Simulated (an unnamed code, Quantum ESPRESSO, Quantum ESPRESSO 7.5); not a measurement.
# Tuning the work function of Nb(100)

Aim: how a monolayer of each of several elements shifts the work function of Nb(100).

Program: Quantum ESPRESSO 7.5. Level of theory: plane-wave DFT, PBE, GBRV ultrasoft pseudopotentials (geometry by the unnamed code with PAW datasets; geometry under PBE). Results are calculated unless marked as measured.

**What experiment says.**

For Nb (clean (100) face), “Anisotropic work function of elemental crystals” (2019, arxiv:1902.07811) quotes earlier work: work function (clean (100) face) 3.97 eV.

### Step 1. The starting structure

The cell holds 5 atoms: 5 Nb. Its edges and angles: a = 3.300 Å, b = 3.300 Å, c = 22.600 Å, α = 90.0°, β = 90.0°, γ = 90.0°. It derives from Nb. Vacuum lies along c.

This is the clean slab. Each overlayer is one atom a surface cell, set on the hollow site and held there by symmetry.

This run has no spin polarisation although its electron count is odd. A spin-polarised state was not tried and may lie lower.

### Step 2. Relaxation with the unnamed code, clean face

The geometry comes first, from a plane-wave PAW code, so that the later runs on this slab share one structure.

File input.yaml:

```yaml
crystal:
  lattice:
    - [3.3, 0.0, 0.0]
    - [0.0, 3.3, 0.0]
    - [0.0, 0.0, 22.6]
  atoms:
    - { symbol: Nb, position: [0.0, 0.0, 0.3539823009] }
    - { symbol: Nb, position: [0.5, 0.5, 0.4269911504] }
    - { symbol: Nb, position: [0.0, 0.0, 0.5] }
    - { symbol: Nb, position: [0.5, 0.5, 0.5730088496] }
    - { symbol: Nb, position: [0.0, 0.0, 0.6460176991] }
kpoints:
  mp_grid: { grid: [8, 8, 1] }
hamiltonian:
  xc: pbe
scf:
  occupations: { method: fermi_dirac, width: 0.1 }
  convergence: { dr2_threshold: 1.0e-08 }
efield:
  axis: 3
  dipole_correction: true
  ramp_position: 0.97
  ramp_width: 0.04
relax:
  f_tol: 0.01
  constraints: [{ sites: [0, 1, 2] }]
output:
  write_potential: true
  write_density: true
  volumetric_format: npy
```

Launch:

```
$ dft run input.yaml --threads 2 --pin off --max-ram 4096MiB --backend cpu --events-out ev --progress --plain --runs-dir out
```

Numbers of over 12 decimals in the logs are rounded to 6 here.

Output:

```text
Engine: dft, x86_64-unknown-linux-gnu
Pseudopotentials: kind: paw
Pseudopotential: Nb, paw, valence charge 13, recommended cutoff 420 eV (normal), Nb.paw
Functional definition: PBE
  parameter kappa = 0.804
  parameter beta = 0.066725
  exchange = pbe_x(kappa = kappa, mu = beta*pi^2/3)
  correlation = pbe_c(beta = beta)
Crystal: 5 atoms, lattice volume = 246.114 Å³
Basis set: ecut = 420 eV, 4867 PW (Γ), exchange–correlation on 48×48×320 points (8 copies of the dense FFT grid, shifted against one another)
Bands: 39, of which v1, the nominal top of the filled ones, is band 33 counted from 1 (32 counted from 0)
Symmetry: 8 space group operations
k-points: 15 of 64
Non-local potential: Nb, projectors of the file, l = 0: 3, l = 1: 2, l = 2: 2, l = 3: 1
PAW form: soft (Blöchl's): semilocal exchange-correlation on the pseudo side does not see the compensation charge
PAW one-centre angular grid: Nb, 590 points (default); XC on 64 Gauss nodes
Initial density: superposition of atomic densities (neutral atoms: chi_scale 0, normalization atom), corrected by the library's trained network
Initial wavefunctions: pseudopotential atomic-orbital guess
Functional: x = pbe(κ = 0.804, μ = 0.219515), c = pbe(β = 0.066725)
SCF iter   1: F=—  HF=-22758.154820 eV  |F-HF|=—  |Δ(HF+E_count)|=         —  Δρ=8.65e-3  dr2=2.54e0  ethr=1.77e-3  p=-0.001 e·Å  D=-5.19e-4 V/Å  ΔV_dip=0.01 eV  dr2_dipole=3.21e-4  V_vac-E_F(+/−)=3.98/3.97 eV  ⟨swp⟩=8.1  Hψ=2746  notcnv=0
efield: sawtooth ramp at fractional position 0.9700 (set: `efield.ramp_position`, or a place that a band, a saddle search or an elastic batch's reference lends), width 0.0400; the density the first Hamiltonian is built on has a dipole p = -0.001 e·Å; the dipole correction subtracts the counter field D = -5.19e-4 V/Å, which shifts the + side's vacuum level by +0.01 eV against the − side's; the planar-averaged density in the ramp window peaks in size at 4.7e-5 e/Å³
preconditioner: auto → LDOS  [metal: Δε(μ)=0.047 eV  Ē_g=2.892 eV  σ=0.100 eV  W_gap=0.12  n_scr=42 (ndim 8)  ℏωp=11.8 eV  f_vac=0.534  D(μ)=6.48/eV (n_scr^D=42)  β→1.0]
SCF iter   2: F=—  HF=-22758.093485 eV  |F-HF|=—  |Δ(HF+E_count)|=   6.13e-2  Δρ=5.58e-3  dr2=9.22e-1  ethr=1.77e-3  p=0.000 e·Å  D=2.37e-4 V/Å  ΔV_dip=-0.01 eV  dr2_dipole=1.56e-4  V_vac-E_F(+/−)=3.61/3.62 eV  ⟨swp⟩=2.7  Hψ=806  notcnv=0
SCF iter   3: F=—  HF=-22758.063863 eV  |F-HF|=—  |Δ(HF+E_count)|=   2.96e-2  Δρ=7.45e-4  dr2=3.24e-3  ethr=1.42e-3  p=0.000 e·Å  D=6.71e-6 V/Å  ΔV_dip=-0.00 eV  dr2_dipole=1.23e-6  V_vac-E_F(+/−)=3.72/3.72 eV  ⟨swp⟩=1.8  Hψ=643  notcnv=0
SCF iter   4: F=—  HF=-22758.065691 eV  |F-HF|=—  |Δ(HF+E_count)|=   1.83e-3  Δρ=4.03e-4  dr2=1.08e-3  ethr=4.98e-6  p=0.000 e·Å  D=1.39e-5 V/Å  ΔV_dip=-0.00 eV  dr2_dipole=1.05e-7  V_vac-E_F(+/−)=3.71/3.71 eV  ⟨swp⟩=2.6  Hψ=847  notcnv=0
SCF iter   5: F=—  HF=-22758.065634 eV  |F-HF|=—  |Δ(HF+E_count)|=   5.69e-5  Δρ=1.05e-4  dr2=5.15e-5  ethr=1.66e-6  p=0.000 e·Å  D=5.69e-6 V/Å  ΔV_dip=-0.00 eV  dr2_dipole=5.56e-9  V_vac-E_F(+/−)=3.71/3.71 eV  ⟨swp⟩=2.0  Hψ=757  notcnv=0
SCF iter   6: F=—  HF=-22758.065641 eV  |F-HF|=—  |Δ(HF+E_count)|=   6.34e-6  Δρ=3.11e-5  dr2=2.81e-5  ethr=7.92e-8  p=0.000 e·Å  D=3.47e-6 V/Å  ΔV_dip=-0.00 eV  dr2_dipole=4.76e-9  V_vac-E_F(+/−)=3.71/3.71 eV  ⟨swp⟩=2.7  Hψ=819  notcnv=0
SCF iter   7: F=—  HF=-22758.065642 eV  |F-HF|=—  |Δ(HF+E_count)|=   1.10e-6  Δρ=1.52e-5  dr2=1.40e-6  ethr=4.33e-8  p=0.000 e·Å  D=2.22e-6 V/Å  ΔV_dip=-0.00 eV  dr2_dipole=3.32e-10  V_vac-E_F(+/−)=3.72/3.72 eV  ⟨swp⟩=1.8  Hψ=641  notcnv=0
SCF iter   8: F=—  HF=-22758.065720 eV  |F-HF|=—  |Δ(HF+E_count)|=   7.82e-5  Δρ=6.10e-6  dr2=5.04e-7  ethr=2.15e-9  p=0.000 e·Å  D=2.50e-6 V/Å  ΔV_dip=-0.00 eV  dr2_dipole=5.24e-11  V_vac-E_F(+/−)=3.72/3.72 eV  ⟨swp⟩=2.1  Hψ=1007  notcnv=0
SCF iter   9: F=—  HF=-22758.065720 eV  |F-HF|=—  |Δ(HF+E_count)|=   2.53e-8  Δρ=2.76e-6  dr2=4.25e-8  ethr=7.76e-10  p=0.000 e·Å  D=2.46e-6 V/Å  ΔV_dip=-0.00 eV  dr2_dipole=5.48e-13  V_vac-E_F(+/−)=3.72/3.72 eV  ⟨swp⟩=2.2  Hψ=864  notcnv=0
SCF iter  10: F=-22758.065720 eV  HF=-22758.065720 eV  |F-HF|=1.35e-10  |Δ(HF+E_count)|=   4.33e-9  Δρ=6.82e-7  dr2=1.78e-9  ethr=1.54e-11  p=0.000 e·Å  D=2.47e-6 V/Å  ΔV_dip=-0.00 eV  dr2_dipole=4.72e-13  V_vac-E_F(+/−)=3.72/3.72 eV  ⟨swp⟩=9.9  Hψ=4180  notcnv=0
SCF 1 converged in 10 iterations: F = -22758.065720 eV  dr2 = 1.78e-9
  greatest PAW one-centre occupation: 0.998 electrons in one spin orbital (limit 2), on the Nb atom at site 3 (counted from 0), in its partial waves of l = 0
relax step   1: F+E_penalty+E_count = -22758.06572011 eV  Δ(F+E_penalty+E_count) = +0.000e0 eV  max|allowed force component| = 1.211e0 eV/Å  Δτ_max = 0.0000 Å  (10 SCF iters, accepted)
Initial density: handed on by an earlier stage of this run
Initial wavefunctions: those handed on with the density
SCF iter   1: F=—  HF=-22758.299854 eV  |F-HF|=—  |Δ(HF+E_count)|=         —  Δρ=1.50e-2  dr2=3.63e0  ethr=3.10e-3  p=0.000 e·Å  D=2.58e-6 V/Å  ΔV_dip=-0.00 eV  dr2_dipole=8.46e-1  V_vac-E_F(+/−)=3.80/3.80 eV  ⟨swp⟩=6.1  Hψ=1575  notcnv=0
efield: sawtooth ramp at fractional position 0.9700 (set: `efield.ramp_position`, or a place that a band, a saddle search or an elastic batch's reference lends), width 0.0400; the density the first Hamiltonian is built on has a dipole p = 0.000 e·Å; the dipole correction subtracts the counter field D = 2.58e-6 V/Å, which shifts the + side's vacuum level by -0.00 eV against the − side's; the planar-averaged density in the ramp window peaks in size at 1.1e-6 e/Å³
preconditioner: auto → LDOS  [metal: Δε(μ)=0.058 eV  Ē_g=2.937 eV  σ=0.100 eV  W_gap=0.14  n_scr=42 (ndim 8)  ℏωp=11.8 eV  f_vac=0.540  D(μ)=5.64/eV (n_scr^D=34)  β→1.0]
SCF iter   2: F=—  HF=-22758.160776 eV  |F-HF|=—  |Δ(HF+E_count)|=   1.39e-1  Δρ=6.83e-3  dr2=3.47e-1  ethr=3.10e-3  p=0.006 e·Å  D=4.05e-3 V/Å  ΔV_dip=-0.09 eV  dr2_dipole=1.82e-6  V_vac-E_F(+/−)=3.66/3.75 eV  ⟨swp⟩=2.3  Hψ=878  notcnv=0
SCF iter   3: F=—  HF=-22758.132632 eV  |F-HF|=—  |Δ(HF+E_count)|=   2.81e-2  Δρ=2.18e-3  dr2=5.73e-2  ethr=5.34e-4  p=0.007 e·Å  D=5.48e-3 V/Å  ΔV_dip=-0.12 eV  dr2_dipole=5.93e-3  V_vac-E_F(+/−)=3.62/3.74 eV  ⟨swp⟩=2.1  Hψ=872  notcnv=0
SCF iter   4: F=—  HF=-22758.128868 eV  |F-HF|=—  |Δ(HF+E_count)|=   3.76e-3  Δρ=4.43e-4  dr2=1.29e-3  ethr=8.81e-5  p=0.009 e·Å  D=6.30e-3 V/Å  ΔV_dip=-0.14 eV  dr2_dipole=2.04e-5  V_vac-E_F(+/−)=3.59/3.73 eV  ⟨swp⟩=2.1  Hψ=765  notcnv=0
[...]
SCF iter   5: F=—  HF=-22758.197607 eV  |F-HF|=—  |Δ(HF+E_count)|=   9.95e-5  Δρ=7.82e-5  dr2=4.28e-5  ethr=6.54e-7  p=0.010 e·Å  D=7.15e-3 V/Å  ΔV_dip=-0.16 eV  dr2_dipole=7.23e-6  V_vac-E_F(+/−)=3.57/3.73 eV  ⟨swp⟩=2.4  Hψ=855  notcnv=0
SCF iter   6: F=—  HF=-22758.197595 eV  |F-HF|=—  |Δ(HF+E_count)|=   1.16e-5  Δρ=3.56e-5  dr2=1.40e-5  ethr=6.58e-8  p=0.009 e·Å  D=6.57e-3 V/Å  ΔV_dip=-0.15 eV  dr2_dipole=3.27e-6  V_vac-E_F(+/−)=3.58/3.73 eV  ⟨swp⟩=2.7  Hψ=1028  notcnv=0
SCF iter   7: F=—  HF=-22758.197597 eV  |F-HF|=—  |Δ(HF+E_count)|=   1.76e-6  Δρ=9.66e-6  dr2=1.08e-6  ethr=2.15e-8  p=0.009 e·Å  D=6.31e-3 V/Å  ΔV_dip=-0.14 eV  dr2_dipole=1.06e-7  V_vac-E_F(+/−)=3.59/3.73 eV  ⟨swp⟩=2.0  Hψ=740  notcnv=0
SCF iter   8: F=—  HF=-22758.197674 eV  |F-HF|=—  |Δ(HF+E_count)|=   7.75e-5  Δρ=3.87e-6  dr2=7.38e-8  ethr=1.66e-9  p=0.008 e·Å  D=6.24e-3 V/Å  ΔV_dip=-0.14 eV  dr2_dipole=1.13e-8  V_vac-E_F(+/−)=3.59/3.73 eV  ⟨swp⟩=2.3  Hψ=832  notcnv=0
SCF iter   9: F=-22758.197674 eV  HF=-22758.197674 eV  |F-HF|=4.27e-9  |Δ(HF+E_count)|=   4.36e-8  Δρ=9.95e-7  dr2=8.19e-9  ethr=1.54e-11  p=0.008 e·Å  D=6.22e-3 V/Å  ΔV_dip=-0.14 eV  dr2_dipole=2.77e-10  V_vac-E_F(+/−)=3.59/3.73 eV  ⟨swp⟩=10.3  Hψ=4285  notcnv=0
SCF 3 converged in 9 iterations: F = -22758.197674 eV  dr2 = 8.19e-9
relax step   3: F+E_penalty+E_count = -22758.19767438 eV  Δ(F+E_penalty+E_count) = -6.901e-2 eV  max|allowed force component| = 2.004e-1 eV/Å  Δτ_max = 0.1236 Å  (9 SCF iters, accepted)
[...]
relax step   4: F+E_penalty+E_count = -22758.19945016 eV  Δ(F+E_penalty+E_count) = -1.776e-3 eV  max|allowed force component| = 9.378e-2 eV/Å  Δτ_max = 0.0445 Å  (9 SCF iters, accepted)
SCF iter   1: F=—  HF=-22758.202125 eV  |F-HF|=—  |Δ(HF+E_count)|=         —  Δρ=1.62e-3  dr2=3.69e-2  ethr=9.08e-4  p=0.009 e·Å  D=6.25e-3 V/Å  ΔV_dip=-0.14 eV  dr2_dipole=4.49e-3  V_vac-E_F(+/−)=3.59/3.73 eV  ⟨swp⟩=1.9  Hψ=873  notcnv=0
efield: sawtooth ramp at fractional position 0.9700 (set: `efield.ramp_position`, or a place that a band, a saddle search or an elastic batch's reference lends), width 0.0400; the density the first Hamiltonian is built on has a dipole p = 0.009 e·Å; the dipole correction subtracts the counter field D = 6.25e-3 V/Å, which shifts the + side's vacuum level by -0.14 eV against the − side's; the planar-averaged density in the ramp window peaks in size at 9.9e-7 e/Å³
preconditioner: auto → LDOS  [metal: Δε(μ)=0.032 eV  Ē_g=2.900 eV  σ=0.100 eV  W_gap=0.08  n_scr=42 (ndim 8)  ℏωp=11.8 eV  f_vac=0.541  D(μ)=5.68/eV (n_scr^D=34)  β→1.0]
SCF iter   2: F=—  HF=-22758.200980 eV  |F-HF|=—  |Δ(HF+E_count)|=   1.14e-3  Δρ=7.66e-4  dr2=1.14e-2  ethr=5.68e-5  p=0.010 e·Å  D=7.43e-3 V/Å  ΔV_dip=-0.17 eV  dr2_dipole=1.20e-3  V_vac-E_F(+/−)=3.56/3.73 eV  ⟨swp⟩=1.1  Hψ=706  notcnv=0
SCF iter   3: F=—  HF=-22758.200590 eV  |F-HF|=—  |Δ(HF+E_count)|=   3.90e-4  Δρ=1.85e-4  dr2=5.13e-4  ethr=1.76e-5  p=0.009 e·Å  D=6.60e-3 V/Å  ΔV_dip=-0.15 eV  dr2_dipole=6.17e-5  V_vac-E_F(+/−)=3.58/3.73 eV  ⟨swp⟩=2.0  Hψ=657  notcnv=0
SCF iter   4: F=—  HF=-22758.200559 eV  |F-HF|=—  |Δ(HF+E_count)|=   3.05e-5  Δρ=4.31e-5  dr2=1.71e-5  ethr=7.89e-7  p=0.009 e·Å  D=6.56e-3 V/Å  ΔV_dip=-0.15 eV  dr2_dipole=4.56e-6  V_vac-E_F(+/−)=3.58/3.73 eV  ⟨swp⟩=2.3  Hψ=800  notcnv=0
SCF iter   5: F=—  HF=-22758.200542 eV  |F-HF|=—  |Δ(HF+E_count)|=   1.71e-5  Δρ=9.63e-6  dr2=6.95e-7  ethr=2.63e-8  p=0.009 e·Å  D=6.49e-3 V/Å  ΔV_dip=-0.15 eV  dr2_dipole=1.08e-7  V_vac-E_F(+/−)=3.58/3.73 eV  ⟨swp⟩=2.7  Hψ=849  notcnv=0
SCF iter   6: F=—  HF=-22758.200614 eV  |F-HF|=—  |Δ(HF+E_count)|=   7.17e-5  Δρ=4.59e-6  dr2=3.03e-7  ethr=1.07e-9  p=0.009 e·Å  D=6.43e-3 V/Å  ΔV_dip=-0.15 eV  dr2_dipole=1.51e-7  V_vac-E_F(+/−)=3.58/3.73 eV  ⟨swp⟩=2.6  Hψ=1000  notcnv=0
SCF iter   7: F=—  HF=-22758.200614 eV  |F-HF|=—  |Δ(HF+E_count)|=   4.83e-9  Δρ=1.53e-6  dr2=3.55e-8  ethr=4.66e-10  p=0.009 e·Å  D=6.41e-3 V/Å  ΔV_dip=-0.14 eV  dr2_dipole=1.65e-9  V_vac-E_F(+/−)=3.58/3.73 eV  ⟨swp⟩=2.0  Hψ=669  notcnv=0
SCF iter   8: F=-22758.200614 eV  HF=-22758.200614 eV  |F-HF|=6.55e-10  |Δ(HF+E_count)|=   2.50e-9  Δρ=4.13e-7  dr2=1.29e-9  ethr=1.54e-11  p=0.009 e·Å  D=6.40e-3 V/Å  ΔV_dip=-0.14 eV  dr2_dipole=4.66e-11  V_vac-E_F(+/−)=3.58/3.73 eV  ⟨swp⟩=9.5  Hψ=4059  notcnv=0
SCF 5 converged in 8 iterations: F = -22758.200614 eV  dr2 = 1.29e-9
relax step   5: F+E_penalty+E_count = -22758.20061379 eV  Δ(F+E_penalty+E_count) = -1.164e-3 eV  max|allowed force component| = 5.883e-3 eV/Å  Δτ_max = 0.0212 Å  (8 SCF iters, accepted)
NSCF: frozen V_eff on 15 k-points
the band table was solved once a step of the walk had ended and its energy, with any forces and stress, was formed, with the checks that follow a solve (2550 applications of the Hamiltonian). They found nothing against the state; the energy, forces and stress were not computed again (output.eigenvalues in the input reference)
WARN: The output density's exchange-correlation potential varies sharply where the density is thin. Do not read a vacuum level from v_tot or v_xc, or from such a field of the output density. On a cell that repeats whose density bears no net charge and no dipole along the vacuum's axis use v_es (v_loc + v_h of the components); under efield.dipole_correction with no amplitude use v_es + v_field, which holds any externa [...]
SCF converged after 8 iterations
Free energy (F): -22758.200614 eV
Harris-Foulkes:  -22758.200614 eV  (|F-HF|=6.55e-10)
Internal energy: -22758.000586 eV  (E = F + TS)
E sigma→0 (E₀):  -22758.100600 eV
Entropy (-TS):   -0.200028 eV (-40.006 meV/atom)
Fermi energy:    4.399185 eV
Dipole field:    D = 0.006406 V/Å  (p = 0.008713 e·Å, saw-weighted, corrected)
Work function:   Φ+ = 3.5849 eV   Φ− = 3.7297 eV
Levels:          The Fermi level and band energies are counted from a zero that moves with the ramp; work functions are not
--- Per-component energies (eV) ---
  E_band       = -1222.195912
  E_kinetic    = 1967.297500
  E_local      = -58244.498994  (includes V_loc(G=0)·N_el)
  E_nonlocal   = 602.137016
  E_hartree    = 28025.307737
  E_xc         = -873.315356
  E_vxc        = -1058.765068  (∫ρ·V_xc dr)
  E_paw        = -15367.537157  (= ΣΔE_a)
  E_vpaw       = -538.903690  (= ΣTr[D̂ρ^β])
  E_aug_tail   = 0.000034  (compensation charges beyond the density's cutoff)
  E_efield     = 0.000028  (sawtooth field / dipole correction)
  E_vefield    = -0.083982  (∫n·V_field dr)
  E_ewald      = 21132.608607
  E_smearing   = -0.200028  (= −TS)
  E_closure    = 0.000000  (closes the sum)
  Σ components = -22758.200614   (vs F -22758.200614, Δ=0.00e0)
--- Forces (eV/Å), atoms counted from 1 ---
  atom   1  Nb    -0.00000000     0.00000000     1.29594092
  atom   2  Nb     0.00000000     0.00000000    -1.27452789
  atom   3  Nb     0.00000000     0.00000000    -0.02049680
  atom   4  Nb    -0.00000000     0.00000000     0.00496548
  atom   5  Nb     0.00000000     0.00000000    -0.00588304
  max |Σ_I F_I| component: 1.33e-6 eV/Å
--- Band table (eV; the first three rows and the last of 15) ---
  k-point 0: bands = [... 29 lower, 4.5799, 4.5867, 4.5867, 4.6404, 4.7917, 4.7917, 5.2244, 5.2802, ... 2 higher]
  k-point 1: bands = [... 29 lower, 4.0944, 4.2454, 4.4170, 4.5921, 4.7541, 4.8959, 5.0338, 5.3195, ... 2 higher]
  k-point 2: bands = [... 29 lower, 3.6557, 3.7914, 4.2190, 4.2474, 4.5602, 4.7379, 5.6242, 5.8337, ... 2 higher]
  k-point 14: bands = [... 29 lower, 3.4013, 3.4013, 4.5744, 4.5744, 6.6122, 6.6155, 6.6155, 6.6693, ... 2 higher]
--- Relaxed structure (5 steps of the walk, 5 accepted, 0 SCFs on fresh bases) ---
  F+E_penalty+E_count = -22758.20061379 eV   max|allowed force component| = 5.883e-3 eV/Å
  atoms:
    - { symbol: Nb, position: [0.0, 0.0, 0.3539823009] }
    - { symbol: Nb, position: [0.5, 0.5, 0.4269911504] }
    - { symbol: Nb, position: [0.0, 0.0, 0.5] }
    - { symbol: Nb, position: [0.5, 0.5, 0.574989] }
    - { symbol: Nb, position: [0, 0.0, 0.638688] }
```

Elapsed: 25 s, on 2 threads of Intel Xeon Platinum 8259CL at 2.50GHz (Skylake/Cascade Lake), shared host; peak memory 0.55 GiB.

Step by step:

| step | energy less that of the first step (eV) | largest force component (eV/Å) |
| --- | --- | --- |
| 1 | 0.0000 | 1.2108 |
| 2 | -0.0629 | 1.2553 |
| 3 | -0.1320 | 0.2004 |
| 4 | -0.1337 | 0.0938 |
| 5 | -0.1349 | 0.0059 |

The atoms that moved most (Å):

| atom | dx | dy | dz | length |
| --- | --- | --- | --- | --- |
| Nb5 | 0.000 | 0.000 | -0.166 | 0.166 |
| Nb4 | 0.000 | 0.000 | 0.045 | 0.045 |

The relaxation lowers the energy by 27 meV an atom. Held were the atoms numbered 1, 2 and 3; the forces quoted are those on the free ones.

Read from the output:

- free energy: -22758.2006 eV
- energy at zero smearing: -22758.1006 eV
- smearing term TS: 0.2000 eV
- Fermi energy: 4.399 eV
- symmetry operations: 8
- work function of the upper face: 3.585 eV
- work function of the lower face: 3.730 eV
- dipole along the normal: 0.008713 e·Å

(Continued in part 2 of 9.)

[Logs are printed without paths, hosts, clocks, repeated set-up lines and the standing remarks that a program may print on its own settings, such as how far it seeks lower states.]

[Hosts, paths, dates, database ids (printed as entryN), source tags and the programs' standing remarks are cut or masked in the printed files.]

[Maps of the electrostatic potential energy from the unnamed code leave out the sawtooth potential of an applied field or a dipole correction, so their vacuum need not be flat; planar profiles and work functions include it.]
